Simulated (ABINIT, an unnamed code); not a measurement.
# Quasiparticle gap of K2NaAlH6 (Fm-3m) in ABINIT, part 2 of 3

How does a plane-wave GW calculation on K2NaAlH6 (Fm-3m) run from the first input to the gap?

ABINIT 10.8.3; LDA and many-body steps on it, plane waves. Known limits of the many-body steps: not at the basis limit; coarse k mesh.

So far. Step 2 (Ground state): The gap is indirect, with the least direct gap 0.49 eV higher.

### 3. Bands along the symmetry lines

Level of this step: DFT, LDA, plane waves, norm-conserving pseudopotentials (ABINIT).

The cheap functional maps the bands first; the places of the edges decide which points the dearer methods must see.

Contents of run.abi:

```
acell 3*1.0 Angstrom
rprim 
  0.000000000000 4.014033150000 4.014033150000
  4.014033150000 0.000000000000 4.014033150000
  4.014033150000 4.014033150000 0.000000000000
ntypat 4
znucl 19 11 13 1
natom 10
typat 1 1 2 3 4 4 4 4 4 4
xred 
  0.250000000000 0.250000000000 0.250000000000
  0.750000000000 0.750000000000 0.750000000000
  0.500000000000 0.500000000000 0.500000000000
  0.000000000000 0.000000000000 0.000000000000
  0.219525020000 0.780474980000 0.219525020000
  0.219525020000 0.780474980000 0.780474980000
  0.780474980000 0.219525020000 0.780474980000
  0.780474980000 0.219525020000 0.219525020000
  0.780474980000 0.780474980000 0.219525020000
  0.219525020000 0.219525020000 0.780474980000
pp_dirpath "pseudos"
pseudos "K.upf, Na.upf, Al.upf, H.upf"
ecut 38
iscf -2
irdden 1
kptopt 0
nkpt 26
kpt 
  0.00000000 0.00000000 0.00000000
  0.12500000 0.00000000 0.12500000
  0.25000000 0.00000000 0.25000000
  0.37500000 0.00000000 0.37500000
  0.50000000 0.00000000 0.50000000
  0.53125000 0.06250000 0.53125000
  0.56250000 0.12500000 0.56250000
  0.59375000 0.18750000 0.59375000
  0.62500000 0.25000000 0.62500000
  0.37500000 0.37500000 0.75000000
  0.28125000 0.28125000 0.56250000
  0.18750000 0.18750000 0.37500000
  0.09375000 0.09375000 0.18750000
  0.00000000 0.00000000 0.00000000
  0.12500000 0.12500000 0.12500000
  0.25000000 0.25000000 0.25000000
  0.37500000 0.37500000 0.37500000
  0.50000000 0.50000000 0.50000000
  0.50000000 0.43750000 0.56250000
  0.50000000 0.37500000 0.62500000
  0.50000000 0.31250000 0.68750000
  0.50000000 0.25000000 0.75000000
  0.50000000 0.18750000 0.68750000
  0.50000000 0.12500000 0.62500000
  0.50000000 0.06250000 0.56250000
  0.50000000 0.00000000 0.50000000
istwfk *1
nband 25
nbdbuf 2
tolwfr 1e-08
nstep 40
prtwf 0
prtvol 0
indata_prefix "in"
outdata_prefix "out"
tmpdata_prefix "tmp"
```

Started as:

```console
> OMP_NUM_THREADS=1 mpirun -n 4 abinit run.abi > log
```

Numbers of over 12 decimals in the logs are rounded to 6 here.

Output:

```text
.Version 10.8.3 of ABINIT. v10.8.2 released Aug 2026.

 Symmetries : space group Fm -3 m (#225); Bravais cF (face-center cubic)
[... echo of the input left out ...]
== DATASET  1 ==================================================================
-   mpi_nproc: 4, omp_nthreads: 1 (-1 if OMP is not activated)

--- !DatasetInfo
iteration_state: {dtset: 1, }
dimensions: {natom: 10, nkpt: 26, mband: 25, nsppol: 1, nspinor: 1, nspden: 1, mpw: 9841, }
cutoff_energies: {ecut:  38.0, pawecutdg:  -1.0, }
electrons: {nelect:   3.60000000E+01, charge:   0.00000000E+00, occopt:   1.00000000E+00, tsmear:   1.00000000E-02, }

 Real(R)+Recip(G) space primitive vectors, cartesian coordinates (Bohr,Bohr^-1):
 R(1)=  0.0000000  7.5854233  7.5854233  G(1)= -0.0659159  0.0659159  0.0659159
 R(2)=  7.5854233  0.0000000  7.5854233  G(2)=  0.0659159 -0.0659159  0.0659159
 R(3)=  7.5854233  7.5854233  0.0000000  G(3)=  0.0659159  0.0659159 -0.0659159
 Unit cell volume ucvol=  8.7290999E+02 bohr^3
 Angles (23,13,12)=  6.00000000E+01  6.00000000E+01  6.00000000E+01 degrees

 getcut: wavevector=  0.0000  0.0000  0.0000  ngfft=  60  60  60
         ecut(hartree)=     38.000   => boxcut(ratio)=   2.01558

--- Pseudopotential description ------------------------------------------------
- K Generated using ONCVPSP code by D. R. Hamann
- 19.00000   9.00000  180309                  znucl, zion, pspdat
12 -1012 2 -1 2170                            pspcod,pspxc,lmax,lloc,mmax
     nproj     2     2     2
  pspatm : epsatm=    8.21740868
         --- l  ekb(1:nproj) -->
             0   10.940065    0.829722
             1    4.437415    0.568178
             2   -3.386874   -1.066382
 pspatm: atomic psp has been read  and splines computed

- Na Generated using ONCVPSP code by D. R. Hamann
- 11.00000   9.00000  180309                  znucl, zion, pspdat
12 -1012 1 -1 1968                            pspcod,pspxc,lmax,lloc,mmax
     nproj     2     2     0
  pspatm : epsatm=    9.37365322
         --- l  ekb(1:nproj) -->
[...]
pspatm: atomic psp has been read  and splines computed

- Al Generated using ONCVPSP code by D. R. Hamann
- 13.00000   3.00000  180309                  znucl, zion, pspdat
12 -1012 2 -1 1854                            pspcod,pspxc,lmax,lloc,mmax
     nproj     2     2     2
  pspatm : epsatm=    0.57439143
         --- l  ekb(1:nproj) -->
[...]
pspatm: atomic psp has been read  and splines computed

- H Generated using ONCVPSP code by D. R. Hamann
-  1.00000   1.00000  180309                  znucl, zion, pspdat
12 -1012 1 -1 1180                            pspcod,pspxc,lmax,lloc,mmax
     nproj     2     1     0
  pspatm : epsatm=    0.35439867
         --- l  ekb(1:nproj) -->
[...]
1   -0.275071
 pspatm: atomic psp has been read  and splines computed

[...]
1.8752E-01  2.6480E-01  2.6480E-01  2.6874E-01  2.9015E-01  3.0224E-01
[...]
--- !ResultsGS
iteration_state: {dtset: 1, }
comment   : Summary of ground state results
lattice_vectors:
- [  0.0000000,   7.5854233,   7.5854233, ]
- [  7.5854233,   0.0000000,   7.5854233, ]
- [  7.5854233,   7.5854233,   0.0000000, ]
lattice_lengths: [  10.72741,   10.72741,   10.72741, ]
lattice_angles: [ 60.000,  60.000,  60.000, ] # degrees, (23, 13, 12)
lattice_volume:   8.7290999E+02
convergence: {deltae:  0.000E+00, res2:  0.000E+00, residm:  9.953E-09, diffor:  0.000E+00, }
etotal    :  -1.11369573E+02
entropy   :   0.00000000E+00
fermie    :   6.88785229E-02
cartesian_stress_tensor: null
pressure_GPa: null
xred      :
- [  2.5000E-01,   2.5000E-01,   2.5000E-01,  K]
- [  7.5000E-01,   7.5000E-01,   7.5000E-01,  K]
- [  5.0000E-01,   5.0000E-01,   5.0000E-01, Na]
- [  0.0000E+00,   0.0000E+00,   0.0000E+00, Al]
- [  2.1953E-01,   7.8047E-01,   2.1953E-01,  H]
- [  2.1953E-01,   7.8047E-01,   7.8047E-01,  H]
- [  7.8047E-01,   2.1953E-01,   7.8047E-01,  H]
- [  7.8047E-01,   2.1953E-01,   2.1953E-01,  H]
- [  7.8047E-01,   7.8047E-01,   2.1953E-01,  H]
- [  2.1953E-01,   2.1953E-01,   7.8047E-01,  H]
cartesian_forces: null
force_length_stats: {min: null, max: null, mean: null, }

 Integrated electronic density in atomic spheres:
 ------------------------------------------------
 Atom  Sphere_radius  Integrated_density
[...]
================================================================================

 ----iterations are completed or convergence reached----

 Mean square residual over all n,k,spin=   62.469E-10; max=  99.535E-10
 reduced coordinates (array xred) for   10 atoms
[...]
0.780474980000      0.780474980000      0.219525020000
       0.219525020000      0.219525020000      0.780474980000

 cartesian coordinates (angstrom) at end:
    1      2.007017     2.007017     2.007017
    2      6.021050     6.021050     6.021050
    3      4.014033     4.014033     4.014033
[...]
9      4.014033     4.014033     6.265705
   10      4.014033     4.014033     1.762361
 length scales=  1.889726125908  1.889726125908  1.889726125908 bohr
              =  1.000000000000  1.000000000000  1.000000000000 angstroms
 prteigrs : about to open file out_EIG
 Eigenvalues (hartree) for nkpt=  26  k points:
 kpt#   1, nband= 25, wtk=  1.00000, kpt=  0.0000  0.0000  0.0000 (reduced coord)
[...]
kpt#   2, nband= 25, wtk=  1.00000, kpt=  0.1250  0.0000  0.1250 (reduced coord)
[...]
kpt#   3, nband= 25, wtk=  1.00000, kpt=  0.2500  0.0000  0.2500 (reduced coord)
[...]
kpt#  25, nband= 25, wtk=  1.00000, kpt=  0.5000  0.0625  0.5625 (reduced coord)
[...]
0.30705
 kpt#  26, nband= 25, wtk=  1.00000, kpt=  0.5000  0.0000  0.5000 (reduced coord)
[...]
-0.40452   -0.39667   -0.39667   -0.39593   -0.14484   -0.04958   -0.02200   -0.02200
  -0.00147    0.06888    0.18752    0.26480    0.26480    0.26874    0.29015    0.30224
   0.30506

== END DATASET(S) ==============================================================
================================================================================

 -outvars: echo values of variables after computation  --------
            nband          25
             nkpt          26
          spgroup         225
 [... the other variables as echoed above ...]

 Calculation completed.
```

This step gave:

| Item | Value |
| --- | --- |
| gap | 2.023 eV |
| k of the valence top | 0.5, 0, 0.5 |
| k of the conduction bottom | 0, 0, 0 |
| least direct gap | 2.510 eV |

The gap is 2.023 eV, as in the run before at this level.

Electronic bands along the path, in eV, zero at the top of the highest filled band:

| point | band 15 | band 16 | band 17 | band 18 | band 19 | band 20 | band 21 | band 22 |
| --- | --- | --- | --- | --- | --- | --- | --- | --- |
| Γ | -2.63 | -2.63 | -0.49 | -0.49 | 2.02 | 5.33 | 5.33 | 5.33 |
| halfway | -2.55 | -2.55 | -1.11 | -0.26 | 3.37 | 4.09 | 5.57 | 5.57 |
| X | -2.47 | -2.47 | -1.91 | 0.00 | 3.23 | 5.33 | 5.33 | 5.44 |
| halfway | -2.65 | -2.45 | -1.74 | -0.10 | 3.37 | 5.24 | 5.40 | 5.55 |
| U | -2.95 | -2.41 | -1.43 | -0.34 | 3.74 | 5.04 | 5.27 | 5.33 |
| jump to K | -2.95 | -2.41 | -1.43 | -0.34 | 3.74 | 5.04 | 5.27 | 5.33 |
| halfway | -2.62 | -2.42 | -0.76 | -0.60 | 3.27 | 4.60 | 5.00 | 5.24 |
| Γ | -2.63 | -2.63 | -0.49 | -0.49 | 2.02 | 5.33 | 5.33 | 5.33 |
| halfway | -2.50 | -2.50 | -0.61 | -0.61 | 2.87 | 4.71 | 5.02 | 5.40 |
| L | -2.35 | -2.35 | -0.75 | -0.75 | 3.27 | 3.91 | 5.68 | 5.68 |
| halfway | -2.63 | -2.41 | -1.05 | -0.61 | 3.84 | 4.54 | 4.83 | 5.30 |
| W | -2.87 | -2.76 | -1.26 | -0.47 | 4.27 | 4.27 | 5.64 | 5.71 |
| halfway | -2.65 | -2.60 | -1.60 | -0.19 | 3.52 | 5.16 | 5.44 | 5.45 |
| X | -2.47 | -2.47 | -1.91 | 0.00 | 3.23 | 5.33 | 5.33 | 5.44 |

### 4. Empty states on the mesh, 2×2×2 mesh, 89 bands

The sums over transitions need many empty states on a uniform mesh; this step solves for them.

Contents of run.abi:

```
acell 3*1.0 Angstrom
rprim 
  0.000000000000 4.014033150000 4.014033150000
  4.014033150000 0.000000000000 4.014033150000
  4.014033150000 4.014033150000 0.000000000000
ntypat 4
znucl 19 11 13 1
natom 10
typat 1 1 2 3 4 4 4 4 4 4
xred 
  0.250000000000 0.250000000000 0.250000000000
  0.750000000000 0.750000000000 0.750000000000
  0.500000000000 0.500000000000 0.500000000000
  0.000000000000 0.000000000000 0.000000000000
  0.219525020000 0.780474980000 0.219525020000
  0.219525020000 0.780474980000 0.780474980000
  0.780474980000 0.219525020000 0.780474980000
  0.780474980000 0.219525020000 0.219525020000
  0.780474980000 0.780474980000 0.219525020000
  0.219525020000 0.219525020000 0.780474980000
pp_dirpath "pseudos"
pseudos "K.upf, Na.upf, Al.upf, H.upf"
ecut 38
ngkpt 2 2 2
nshiftk 1
shiftk 0 0 0
kptopt 1
chksymbreak 0
iscf -2
irdden 1
istwfk *1
nband 89
nbdbuf 8
tolwfr 1e-09
nstep 60
prtvol 0
indata_prefix "in"
outdata_prefix "out"
tmpdata_prefix "tmp"
```

Output:

```text
.Version 10.8.3 of ABINIT. v10.8.2 released Aug 2026.

 Symmetries : space group Fm -3 m (#225); Bravais cF (face-center cubic)
[... echo of the input left out ...]
== DATASET  1 ==================================================================
-   mpi_nproc: 4, omp_nthreads: 1 (-1 if OMP is not activated)
-    --> not optimal distribution: autoparal keyword recommended in input file <--

--- !DatasetInfo
iteration_state: {dtset: 1, }
dimensions: {natom: 10, nkpt: 3, mband: 89, nsppol: 1, nspinor: 1, nspden: 1, mpw: 9841, }
cutoff_energies: {ecut:  38.0, pawecutdg:  -1.0, }
electrons: {nelect:   3.60000000E+01, charge:   0.00000000E+00, occopt:   1.00000000E+00, tsmear:   1.00000000E-02, }

 Real(R)+Recip(G) space primitive vectors, cartesian coordinates (Bohr,Bohr^-1):
 R(1)=  0.0000000  7.5854233  7.5854233  G(1)= -0.0659159  0.0659159  0.0659159
 R(2)=  7.5854233  0.0000000  7.5854233  G(2)=  0.0659159 -0.0659159  0.0659159
 R(3)=  7.5854233  7.5854233  0.0000000  G(3)=  0.0659159  0.0659159 -0.0659159
 Unit cell volume ucvol=  8.7290999E+02 bohr^3
 Angles (23,13,12)=  6.00000000E+01  6.00000000E+01  6.00000000E+01 degrees

 getcut: wavevector=  0.0000  0.0000  0.0000  ngfft=  60  60  60
         ecut(hartree)=     38.000   => boxcut(ratio)=   2.01558

--- Pseudopotential description ------------------------------------------------
- K Generated using ONCVPSP code by D. R. Hamann
- 19.00000   9.00000  180309                  znucl, zion, pspdat
12 -1012 2 -1 2170                            pspcod,pspxc,lmax,lloc,mmax
     nproj     2     2     2
  pspatm : epsatm=    8.21740868
         --- l  ekb(1:nproj) -->
             0   10.940065    0.829722
             1    4.437415    0.568178
             2   -3.386874   -1.066382
 pspatm: atomic psp has been read  and splines computed

- Na Generated using ONCVPSP code by D. R. Hamann
- 11.00000   9.00000  180309                  znucl, zion, pspdat
12 -1012 1 -1 1968                            pspcod,pspxc,lmax,lloc,mmax
     nproj     2     2     0
  pspatm : epsatm=    9.37365322
         --- l  ekb(1:nproj) -->
[...]
pspatm: atomic psp has been read  and splines computed

- Al Generated using ONCVPSP code by D. R. Hamann
- 13.00000   3.00000  180309                  znucl, zion, pspdat
12 -1012 2 -1 1854                            pspcod,pspxc,lmax,lloc,mmax
     nproj     2     2     2
  pspatm : epsatm=    0.57439143
         --- l  ekb(1:nproj) -->
[...]
pspatm: atomic psp has been read  and splines computed

- H Generated using ONCVPSP code by D. R. Hamann
-  1.00000   1.00000  180309                  znucl, zion, pspdat
12 -1012 1 -1 1180                            pspcod,pspxc,lmax,lloc,mmax
     nproj     2     1     0
  pspatm : epsatm=    0.35439867
         --- l  ekb(1:nproj) -->
[...]
1   -0.275071
[...]
-1.7816E+00 -9.9854E-01 -9.9717E-01 -7.7197E-01 -7.7197E-01 -7.7197E-01
 -4.0275E-01 -4.0275E-01 -4.0275E-01 -3.9745E-01 -3.9745E-01 -3.9745E-01
 -1.7405E-01 -2.7609E-02 -2.7609E-02 -2.7609E-02  5.0973E-02  5.0973E-02
[...]
1.0504E+00  1.0504E+00  1.1092E+00  1.1092E+00  1.1092E+00  1.1265E+00
  1.1265E+00  1.1703E+00  1.1703E+00  1.2296E+00  1.2441E+00  1.2441E+00
  1.2441E+00  1.2901E+00  1.3405E+00  1.3421E+00  1.3541E+00
 prteigrs : prtvol=0 or 1, do not print more k-points.

--- !ResultsGS
iteration_state: {dtset: 1, }
comment   : Summary of ground state results
lattice_vectors:
- [  0.0000000,   7.5854233,   7.5854233, ]
- [  7.5854233,   0.0000000,   7.5854233, ]
- [  7.5854233,   7.5854233,   0.0000000, ]
lattice_lengths: [  10.72741,   10.72741,   10.72741, ]
lattice_angles: [ 60.000,  60.000,  60.000, ] # degrees, (23, 13, 12)
lattice_volume:   8.7290999E+02
convergence: {deltae:  0.000E+00, res2:  0.000E+00, residm:  9.876E-10, diffor:  0.000E+00, }
etotal    :  -1.11369573E+02
entropy   :   0.00000000E+00
fermie    :   6.88785229E-02
cartesian_stress_tensor: null
pressure_GPa: null
xred      :
- [  2.5000E-01,   2.5000E-01,   2.5000E-01,  K]
- [  7.5000E-01,   7.5000E-01,   7.5000E-01,  K]
- [  5.0000E-01,   5.0000E-01,   5.0000E-01, Na]
- [  0.0000E+00,   0.0000E+00,   0.0000E+00, Al]
- [  2.1953E-01,   7.8047E-01,   2.1953E-01,  H]
- [  2.1953E-01,   7.8047E-01,   7.8047E-01,  H]
- [  7.8047E-01,   2.1953E-01,   7.8047E-01,  H]
- [  7.8047E-01,   2.1953E-01,   2.1953E-01,  H]
- [  7.8047E-01,   7.8047E-01,   2.1953E-01,  H]
- [  2.1953E-01,   2.1953E-01,   7.8047E-01,  H]
cartesian_forces: null
force_length_stats: {min: null, max: null, mean: null, }

 Integrated electronic density in atomic spheres:
 ------------------------------------------------
 Atom  Sphere_radius  Integrated_density
[...]
================================================================================

 ----iterations are completed or convergence reached----

 Mean square residual over all n,k,spin=   48.644E-11; max=  98.763E-11
 reduced coordinates (array xred) for   10 atoms
[...]
0.780474980000      0.780474980000      0.219525020000
       0.219525020000      0.219525020000      0.780474980000

 cartesian coordinates (angstrom) at end:
    1      2.007017     2.007017     2.007017
    2      6.021050     6.021050     6.021050
    3      4.014033     4.014033     4.014033
[...]
9      4.014033     4.014033     6.265705
   10      4.014033     4.014033     1.762361
 length scales=  1.889726125908  1.889726125908  1.889726125908 bohr
              =  1.000000000000  1.000000000000  1.000000000000 angstroms
 prteigrs : about to open file out_EIG
 Eigenvalues (hartree) for nkpt=   3  k points:
 kpt#   1, nband= 89, wtk=  0.12500, kpt=  0.0000  0.0000  0.0000 (reduced coord)
[...]
1.05042    1.05042    1.10917    1.10917    1.10917    1.12654    1.12654    1.17025
   1.17025    1.22963    1.24406    1.24406    1.24406    1.29011    1.34048    1.34206
   1.35409
 prteigrs : prtvol=0 or 1, do not print more k-points.

== END DATASET(S) ==============================================================
================================================================================

 -outvars: echo values of variables after computation  --------
            nband          89
             nkpt           3
          spgroup         225
 [... the other variables as echoed above ...]

 Calculation completed.
```

This step gave:

| Quantity | Value |
| --- | --- |
| gap | 2.023 eV |
| k of the valence top | 0.5, 0.5, 0 |
| k of the conduction bottom | 0, 0, 0 |
| least direct gap | 2.510 eV |
| k points computed | 3 |
| lowest point of the top converged band, above the valence top | 29.62 eV |

On this mesh the gap is 2.023 eV.

### 5. Screening, 2×2×2 mesh, 81 bands, screening to 98 eV

The RPA dielectric matrix is built and inverted for each q.

This step: RPA screening on LDA, plane waves, norm-conserving pseudopotentials.

run.abi, as its differences from that of step 4:

```diff
@@ -28,10 +28,11 @@
 chksymbreak 0
-iscf -2
-irdden 1
 istwfk *1
-nband 89
-nbdbuf 8
-tolwfr 1e-09
-nstep 60
-prtvol 0
+occopt 1
+irdwfk 1
+optdriver 3
+nband 81
+ecuteps 3.6
+inclvkb 2
+awtr 1
+symchi 1
 indata_prefix "in"
```

Output:

```text
.Version 10.8.3 of ABINIT. v10.8.2 released Aug 2026.

 Symmetries : space group Fm -3 m (#225); Bravais cF (face-center cubic)
[... echo of the input left out ...]
== DATASET  1 ==================================================================
-   mpi_nproc: 4, omp_nthreads: 1 (-1 if OMP is not activated)

--- !DatasetInfo
iteration_state: {dtset: 1, }
dimensions: {natom: 10, nkpt: 3, mband: 81, nsppol: 1, nspinor: 1, nspden: 1, mpw: 9841, }
cutoff_energies: {ecut:  38.0, pawecutdg:  -1.0, }
electrons: {nelect:   3.60000000E+01, charge:   0.00000000E+00, occopt:   1.00000000E+00, tsmear:   1.00000000E-02, }

 SCREENING: Calculation of the susceptibility and dielectric matrices

 Based on a program developped by R.W. Godby, V. Olevano, G. Onida, and L. Reining.
 Incorporated in ABINIT by V. Olevano, G.-M. Rignanese, and M. Torrent.
.Using double precision arithmetic ; gwpc =  8

[... cell and pseudopotentials left out ...]
--------------------------------------------------------------------------------

 ==== K-mesh for the wavefunctions ====
 Number of points in the irreducible wedge :     3
[... list of points left out ...]
 Together with 48 symmetry operations and time-reversal symmetry
 yields     8 points in the full Brillouin Zone.

 ==== Q-mesh for the screening function ====
 Number of points in the irreducible wedge :     3
[... list of points left out ...]
 Together with 48 symmetry operations and time-reversal symmetry
 yields     8 points in the full Brillouin Zone.

 setmesh: FFT mesh size selected  =    40x   40x   40
          total number of points  =        64000

 vcoul_init : cutoff-mode = AUXILIARY_FUNCTION
 q-points for optical limit:   1
     1)      0.000010    0.000020    0.000030

- screening: taking advantage of time-reversal symmetry
- Maximum band index for partially occupied states nbvw = 18
- Remaining bands to be divided among processors   nbcw = 63
- Number of bands treated by each node ~15

 Number of electrons calculated from density =   36.0000; Expected =   36.0000
 average of density, n =  0.041241
 r_s =    1.7955
 omega_plasma =   19.5894 [eV]

 calculating chi0 at frequencies [eV] :
  1    0.000000E+00    0.000000E+00
  2    0.000000E+00    1.958944E+01

--------------------------------------------------------------------------------
  q-point number  1        q = ( 0.000000, 0.000000, 0.000000) [r.l.u.]
--------------------------------------------------------------------------------
[... chi0 elements left out ...]
 For q-point:  0.000010 0.000020 0.000030
  dielectric constant =   3.7648
  dielectric constant without local fields =   4.3095

  Average fulfillment of the sum rule on Im[epsilon] for q-point    1 :     47.97  [%]
[... wings left out ...]
  q-point number  2        q = ( 0.500000, 0.000000, 0.000000) [r.l.u.]
--------------------------------------------------------------------------------
[... chi0 elements left out ...]
  Average fulfillment of the sum rule on Im[epsilon] for q-point    2 :     54.27  [%]

 [... 1 further q-points ...]
```

This step gave:

```
ε∞ with local fields, on this mesh, along the program's q direction : 3.765
the same without local fields                                       : 4.309
plasma frequency                                                    : 19.59 eV
plane waves in the screening matrix                                 : 283
```

Local fields lower ε∞ by 13 %. On a Γ-centred mesh this coarse the value itself is usually too large, while a short band sum pulls it down.

(Part 2 of 3 ends here.)

[Paths, hosts, dates, memory and timing lines, banners, echoed tables and standing remarks are left out of the program output.]

[Logs are printed without paths, hosts, clocks, repeated set-up lines and the standing remarks that a program may print on its own settings, such as how far it seeks lower states.]

[Runs of the session that timed out or met a known fault of the program may be left out.]

[Hosts, paths, dates, database ids (printed as entryN), source tags and the programs' standing remarks are cut or masked in the printed files.]

[G0W0 gaps are taken among the corrected bands and points alone; a level outside them can change the order at an edge.]

[Where the unnamed code stands beside ABINIT at settings called matched, ABINIT's density can come from a denser mesh and the files from another edition; pairs whose starting gaps differed by over 0.03 eV were left out, so agreement reads better than it is.]
